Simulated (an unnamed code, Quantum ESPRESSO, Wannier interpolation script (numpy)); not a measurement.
# InRh: spin Hall conductivity from Wannier functions, part 2 of 2

How well does InRh turn a charge current into a spin current?

unnamed code; PBE, plane waves, spinors with spin–orbit coupling; Wannier interpolation.

So far. Step 2 (SCF on spinors): The run, held to time reversal, converged; its Fermi energy lies at 18.40 eV on this program's zero. Step 3 (Wannier functions): The run wrote the overlaps, projections and energies for the next step.

## (4) Interpolation on dense meshes

Level of this step: Wannier interpolation of PBE plane-wave DFT on spinors with spin-orbit coupling, PAW potentials; rigid bands, intrinsic parts (Wannier interpolation script (numpy)).

Now the model is summed over the zone. Several meshes show the convergence; the finer ones use the symmetry of the state to skip equivalent points.

A script picks the subspace from the projections, lowers the spread by a short descent, and takes spin and orbital operators from the orthonormalised projections. Pairs of states closer than 0.02 eV are damped in the spin and orbital sums (the key broadening serves the optics alone). Meshes are rounded to multiples of the Wannier mesh, and the results are averaged over the point group, which imposes its zeros and equalities. The tops of the windows are set anew from the energies on the Wannier mesh. The key l_leaves_out drops the listed p shells from the orbital operator. 

Contents of berry.in:

```
seed = w
model = projections
fermi_energy = 18.39705
temperature = 100
threads = 4
electrons = 12
meshes = 32 32 32  64 64 64  100 100 100
reduce_mesh = true
outer_window = 7.71 55.53
frozen_window = 7.71 21.40
subspace_iterations = 15
spread_steps = 150
start = atomic
l_leaves_out = 4  # p shells of the metals
broadening = 0.1
bands_file = bands.tsv
path = 0 0 0  0 0.5 0  0.5 0.5 0  0 0 0  0.5 0.5 0.5  0 0.5 0
check_window = 1.5
```

Command:

```bash
$ python berry.py berry.in
```

Log:

```text
Wannier interpolation of Berry-phase quantities

 bands 84, functions 26, k-points 64 (4 4 4), neighbours 6
 states in the outer window: 56 to 64; frozen: 12 to 16
 subspace: Omega_I = 22.6718 A^2 after 15 iterations; least singular value of the projections 7.91e-02; spread descent 43 steps; share on the trial orbitals 0.9789
 total spread 36.7452 A^2
   n      centre (A)                     spread (A^2)
   1    1.5980    1.5980    1.5980     1.5011
   2    1.5980    1.5980    1.5980     1.5011
   3    1.5980    1.5980    1.5980     1.6377
   4    1.5980    1.5980    1.5980     1.6377
   5    1.5980    1.5980    1.5980     1.6378
   6    1.5980    1.5980    1.5980     1.6378
[...]
sums are averaged over 96 operations of the point group (48 with time reversal)
 Fermi level of the model for 12 electrons at 100 K: 18.3519 eV (-45 meV from the typed one)

 bands on the path within 1.5 eV of the Fermi level: miss against the run's own, r.m.s. 44.8 meV, largest 252 meV (502 levels)
 model ready after 5 s

 anomalous Hall conductivity at the Fermi level (S/cm)
   mesh            T = 0: yz          zx          xy    |  T: yz          zx          xy       seconds   points summed
   32   32   32          0.0         0.0         0.0  |         0.0         0.0         0.0       9.7     32768
   64   64   64          0.0         0.0         0.0  |         0.0         0.0         0.0       3.4     10560
  100  100  100          0.0         0.0         0.0  |         0.0         0.0         0.0       8.9     29120
 mesh 32 32 32: spin Hall z:xy x:yz y:zx     167.8     167.8     167.8; orbital     685.5     685.5     685.5; Nernst   0.000   0.000   0.000
 mesh 64 64 64: spin Hall z:xy x:yz y:zx     168.2     168.2     168.2; orbital     693.0     693.0     693.0; Nernst   0.000   0.000   0.000
 mesh 100 100 100: spin Hall z:xy x:yz y:zx     168.6     168.6     168.6; orbital     678.7     678.7     678.7; Nernst   0.000   0.000   0.000
 largest part removed by the averaging on the shifted mesh 32 32 32 (noise of model and mesh): ahc 0, shc 17, ohc 41

 at the Fermi level, T = 100 K: states below 12.001, density of states 1.954 /eV a cell
[...]
plasma energies xx yy zz (eV):    4.786    4.786    4.786
[...]
spin Hall conductivity ((hbar/e) S/cm); rows current, columns field
   x         0.0        0.0        0.0
             0.0        0.0      168.6
             0.0     -168.6        0.0
   y         0.0        0.0     -168.6
             0.0        0.0        0.0
           168.6        0.0        0.0
   z         0.0      168.6        0.0
          -168.6        0.0        0.0
             0.0        0.0        0.0
 orbital (atom-centred) Hall conductivity ((hbar/e) S/cm); rows current, columns field
   x         0.0        0.0        0.0
             0.0        0.0      678.7
             0.0     -678.7        0.0
   y         0.0        0.0     -678.7
             0.0        0.0        0.0
           678.7        0.0        0.0
   z         0.0      678.7        0.0
          -678.7        0.0        0.0
             0.0        0.0        0.0
[...]
done after 28 s
```

Run time: 28 s. Hardware: 4 threads of Intel Xeon Platinum 8375C at 2.90GHz (Ice Lake), shared host; peak memory 0.26 GiB.

Counting electrons on the dense mesh moves the Fermi energy by -45 meV from the typed one; the mesh and smearing of the self-consistent run and the miss of the model all enter. All sums of the script use the moved value.

The model follows the run's bands within 1.5 eV of the Fermi energy to 45 meV r.m.s. and 252 meV at worst, inside the 50 and 400 meV that were set as limits.

Wannier model against the run's bands. The electronic bands at the labelled points (eV, zero at the Fermi level of the self-consistent run; # counts the bands kept):

| point | #7 | #8 | #9 | #10 | #11 | #12 | #13 | #14 |
| --- | --- | --- | --- | --- | --- | --- | --- | --- |
| Γ | -1.41 | -1.41 | -1.41 | -1.41 | -1.16 | -1.16 | 5.27 | 5.27 |
| 0.47 of the way | -2.16 | -2.16 | -1.99 | -1.99 | -1.36 | -1.36 | 1.34 | 1.34 |
| X | -2.84 | -2.84 | -2.64 | -2.64 | -1.43 | -1.43 | -0.04 | -0.04 |
| 0.53 of the way | -2.58 | -2.58 | -2.26 | -2.26 | -1.68 | -1.68 | -0.12 | -0.12 |
| M | -2.40 | -2.40 | -1.95 | -1.95 | -1.84 | -1.84 | -0.62 | -0.62 |
| 0.47 of the way | -2.75 | -2.75 | -2.14 | -2.14 | -1.66 | -1.66 | 1.48 | 1.48 |
| Γ | -1.41 | -1.41 | -1.41 | -1.41 | -1.16 | -1.16 | 5.27 | 5.27 |
| 0.53 of the way | -2.36 | -2.36 | -2.11 | -2.11 | -2.01 | -2.01 | 3.66 | 3.66 |
| R | -0.56 | -0.56 | -0.56 | -0.56 | 0.23 | 0.23 | 3.97 | 3.97 |
| 0.53 of the way | -2.50 | -2.50 | -1.80 | -1.80 | -0.75 | -0.75 | 0.22 | 0.22 |
| X | -2.84 | -2.84 | -2.64 | -2.64 | -1.43 | -1.43 | -0.04 | -0.04 |

The same for DFT:

| point | #7 | #8 | #9 | #10 | #11 | #12 | #13 | #14 |
| --- | --- | --- | --- | --- | --- | --- | --- | --- |
| Γ | -1.41 | -1.41 | -1.41 | -1.41 | -1.16 | -1.16 | 3.97 | 3.97 |
| X | -2.84 | -2.84 | -2.64 | -2.64 | -1.43 | -1.43 | -0.04 | -0.04 |
| M | -2.40 | -2.40 | -1.95 | -1.95 | -1.84 | -1.84 | -0.62 | -0.62 |
| Γ | -1.41 | -1.41 | -1.41 | -1.41 | -1.16 | -1.16 | 3.97 | 3.97 |
| R | -0.56 | -0.56 | -0.56 | -0.56 | 0.23 | 0.23 | 3.94 | 3.94 |
| X | -2.84 | -2.84 | -2.64 | -2.64 | -1.43 | -1.43 | -0.04 | -0.04 |

On the meshes from coarse to fine the spin Hall component z:xy at 100 K reads 168, 168 and 169 (hbar/e) S/cm. The last step changes it by under 1 %, so at the Fermi energy the sum has settled for this model.

T = 100 K, mesh [100, 100, 100]. Table of spin Hall conductivity, z:xy = x:yz = y:zx by shift of the Fermi energy, zero at the neutral filling:

shift of the Fermi energy (eV), spin Hall conductivity, z:xy = x:yz = y:zx ((hbar/e) S/cm) and a bar from the least value:
```
    -1.50        186 #####################
    -1.40        257 #############################
    -1.30        262 #############################
    -1.20        219 ########################
    -1.10        205 #######################
    -1.00        199 ######################
    -0.90        203 #######################
    -0.80        226 #########################
    -0.65        250 ############################
    -0.55        269 ##############################
    -0.45        252 ############################
    -0.35        227 #########################
    -0.25        208 #######################
    -0.15        191 #####################
    -0.05        170 ###################
     0.00        169 ###################
     0.05        161 ##################
     0.15        144 ################
     0.25        125 ##############
     0.35        109 ############
     0.45        106 ############
     0.55         78 #########
     0.65         43 #####
     0.80         16 ##
     0.90          0 
     1.00          3 
     1.10         18 ##
     1.20         37 ####
     1.30         58 ######
     1.40         86 ##########
     1.50        170 ###################
```

## (5) A changed input

One choice of the model is changed to see whether the results hang on it: a long subspace iteration.

Changes to berry.in since step 4:

```diff
@@ -6,3 +6,3 @@
 electrons = 12
-meshes = 32 32 32  64 64 64  100 100 100
+meshes = 32 32 32  64 64 64
 reduce_mesh = true
@@ -10,3 +10,2 @@
 frozen_window = 7.71 21.40
-subspace_iterations = 15
 spread_steps = 150
@@ -15,2 +14,3 @@
 broadening = 0.1
+subspace_iterations = 120
 bands_file = bands.tsv
```

Command:

```bash
$ python berry.py berry.in
```

Log:

```text
Wannier interpolation of Berry-phase quantities

 bands 84, functions 26, k-points 64 (4 4 4), neighbours 6
 states in the outer window: 56 to 64; frozen: 12 to 16
 subspace: Omega_I = 22.6646 A^2 after 44 iterations; least singular value of the projections 7.91e-02; spread descent 43 steps; share on the trial orbitals 0.9777
 total spread 36.6498 A^2
   n      centre (A)                     spread (A^2)
   1    1.5980    1.5980    1.5980     1.4951
   2    1.5980    1.5980    1.5980     1.4951
   3    1.5980    1.5980    1.5980     1.6285
   4    1.5980    1.5980    1.5980     1.6285
   5    1.5980    1.5980    1.5980     1.6285
   6    1.5980    1.5980    1.5980     1.6285
[...]
sums are averaged over 96 operations of the point group (48 with time reversal)
 Fermi level of the model for 12 electrons at 100 K: 18.3507 eV (-46 meV from the typed one)

 bands on the path within 1.5 eV of the Fermi level: miss against the run's own, r.m.s. 47.3 meV, largest 268 meV (502 levels)
 model ready after 6 s

 anomalous Hall conductivity at the Fermi level (S/cm)
   mesh            T = 0: yz          zx          xy    |  T: yz          zx          xy       seconds   points summed
   32   32   32          0.0         0.0         0.0  |         0.0         0.0         0.0       9.7     32768
   64   64   64          0.0         0.0         0.0  |         0.0         0.0         0.0       3.3     10560
 mesh 32 32 32: spin Hall z:xy x:yz y:zx     162.0     162.0     162.0; orbital     672.6     672.6     672.6; Nernst   0.000   0.000   0.000
 mesh 64 64 64: spin Hall z:xy x:yz y:zx     166.0     166.0     166.0; orbital     680.9     680.9     680.9; Nernst   0.000   0.000   0.000
 largest part removed by the averaging on the shifted mesh 32 32 32 (noise of model and mesh): ahc 0, shc 38, ohc 40

 at the Fermi level, T = 100 K: states below 11.998, density of states 1.936 /eV a cell
[...]
plasma energies xx yy zz (eV):    5.370    5.370    5.370
[...]
spin Hall conductivity ((hbar/e) S/cm); rows current, columns field
   x         0.0        0.0        0.0
             0.0        0.0      166.0
             0.0     -166.0        0.0
   y         0.0        0.0     -166.0
             0.0        0.0        0.0
           166.0        0.0        0.0
   z         0.0      166.0        0.0
          -166.0        0.0        0.0
             0.0        0.0        0.0
 orbital (atom-centred) Hall conductivity ((hbar/e) S/cm); rows current, columns field
   x         0.0        0.0        0.0
             0.0        0.0      680.9
             0.0     -680.9        0.0
   y         0.0        0.0     -680.9
             0.0        0.0        0.0
           680.9        0.0        0.0
   z         0.0      680.9        0.0
          -680.9        0.0        0.0
             0.0        0.0        0.0
[...]
done after 19 s
```

The job ended after 19 s (4 threads; peak memory 0.26 GiB).

Read from the output:

```yaml
gauge_invariant_spread: 22.66 Å²
miss_along_the_path_near_the_fermi_energy_r_m_s: 0.04735 eV
miss_along_the_path_near_the_fermi_energy_largest: 0.2684 eV
total_spread: 36.65 Å²
```

On the same mesh the spin Hall value goes from 168 to 166 (hbar/e) S/cm, a change of 1.3 %, so on this mesh it hardly hangs on this choice.

## (6) A changed input

One choice of the model is changed to see whether the results hang on it: no averaging over the point group.

Changes to berry.in since step 5:

```diff
@@ -6,6 +6,6 @@
 electrons = 12
-meshes = 32 32 32  64 64 64
-reduce_mesh = true
+meshes = 32 32 32
 outer_window = 7.71 55.53
 frozen_window = 7.71 21.40
+subspace_iterations = 15
 spread_steps = 150
@@ -14,3 +14,4 @@
 broadening = 0.1
-subspace_iterations = 120
+symmetrise = false
+reduce_mesh = false
 bands_file = bands.tsv
```

Command:

```bash
$ python berry.py berry.in
```

Log:

```text
Wannier interpolation of Berry-phase quantities

 bands 84, functions 26, k-points 64 (4 4 4), neighbours 6
 states in the outer window: 56 to 64; frozen: 12 to 16
 subspace: Omega_I = 22.6718 A^2 after 15 iterations; least singular value of the projections 7.91e-02; spread descent 43 steps; share on the trial orbitals 0.9789
 total spread 36.7452 A^2
   n      centre (A)                     spread (A^2)
   1    1.5980    1.5980    1.5980     1.5011
   2    1.5980    1.5980    1.5980     1.5011
   3    1.5980    1.5980    1.5980     1.6377
   4    1.5980    1.5980    1.5980     1.6377
   5    1.5980    1.5980    1.5980     1.6378
   6    1.5980    1.5980    1.5980     1.6378
[...]
sums are averaged over 1 operations of the point group (0 with time reversal)
 Fermi level of the model for 12 electrons at 100 K: 18.3516 eV (-45 meV from the typed one)

 bands on the path within 1.5 eV of the Fermi level: miss against the run's own, r.m.s. 44.8 meV, largest 252 meV (502 levels)
 model ready after 9 s

 anomalous Hall conductivity at the Fermi level (S/cm)
   mesh            T = 0: yz          zx          xy    |  T: yz          zx          xy       seconds   points summed
   32   32   32          0.0         0.0         0.0  |         0.0         0.0         0.0      10.1     32768
 mesh 32 32 32: spin Hall z:xy x:yz y:zx     150.4     181.4     168.2; orbital     727.6     690.6     646.0; Nernst   0.000   0.000   0.000
 largest part removed by the averaging on the shifted mesh 32 32 32 (noise of model and mesh): ahc 0, shc 0, ohc 0

 at the Fermi level, T = 100 K: states below 12.000, density of states 1.923 /eV a cell
[...]
plasma energies xx yy zz (eV):    4.555    4.905    4.646
[...]
spin Hall conductivity ((hbar/e) S/cm); rows current, columns field
   x         0.0       11.7        4.2
            -0.1        0.0      181.4
             0.0     -183.6        0.0
   y         0.6        0.2     -154.0
            -0.2       -0.9       -0.2
           168.2       -0.1       -0.1
   z         0.2      150.4        0.1
          -169.5        0.0       -0.3
             0.1       -0.4       -0.3
 orbital (atom-centred) Hall conductivity ((hbar/e) S/cm); rows current, columns field
   x        -0.7       -0.2        0.2
             0.1       -0.1      690.6
             0.1     -692.1       -0.3
   y         0.0        1.3     -708.9
             1.0        0.6       -0.1
           646.0        0.1        0.1
   z        -0.2      727.6       -0.5
          -649.8        0.0       -0.2
            -0.7       -0.2       -0.2
[...]
done after 19 s
```

Wall time 20 s (4 threads); peak memory 0.26 GiB; 66 s of CPU time.

This step gave:

* gauge-invariant spread: 22.67 Å²
* miss along the path near the Fermi energy, r.m.s.: 0.04484 eV
* miss along the path near the Fermi energy, largest: 0.2521 eV
* total spread: 36.75 Å²

On the same mesh the spin Hall value goes from 168 to 150 (hbar/e) S/cm, a change of 11 %.

## (7) By hand

The volume an atom is 16.32 Å³, and its cube root, d = 2.54 Å, serves as a length scale. One conductance quantum over that length gives (e²/h)/d = 3.874×10⁻⁵ S / 2.54×10⁻⁸ cm = 1525 S/cm. The computed 169 (ħ/e) × S/cm is 0.11 of that. For a sample with a resistivity of 50 μΩ cm (σ = 2×10⁴ S/cm, a value assumed for the example) the spin Hall angle, θ = (2e/ħ) σ_s/σ, would be 2 × 169/20000 = 1.7 %; authors who leave out the factor 2 quote half of that.

## (8) Results

| Quantity | Value |
| --- | --- |
| spin Hall conductivity z:xy (spin:current,field) at 100 K | 169 (hbar/e) S/cm |
| orbital Hall conductivity z:xy at 100 K, atom-centred L of d and f shells and p of p-block atoms | 679 (hbar/e) S/cm |
| Wannier functions | 26, miss along the path 45 meV r.m.s. near the Fermi energy |

What this shows: The spin Hall conductivity z:xy is 169 (hbar/e) S/cm. Within ±1.0 eV this spin Hall component is largest in size, about 269, with the Fermi energy shifted by -0.55 eV; away from zero shift the mesh wasn't checked. Only the intrinsic part is computed; wherever there are carriers, scattering adds side-jump and skew parts of either sign.

[Logs and program files are shortened in this print: banners, set-up blocks, solver, clock and traceback lines can be left out without a mark of their own.]

[Logs are printed without paths, hosts, clocks, repeated set-up lines and the standing remarks that a program may print on its own settings, such as how far it seeks lower states.]

[Hosts, paths, dates, database ids (printed as entryN), source tags and the programs' standing remarks are cut or masked in the printed files.]

[Where a cell is said to come from a database of computed structures, the database is the Materials Project.]

[Lattice constants of own cells that a recipe calls measured were typed without a cited source.]

[This study's Quantum ESPRESSO runs used version 7.5.]
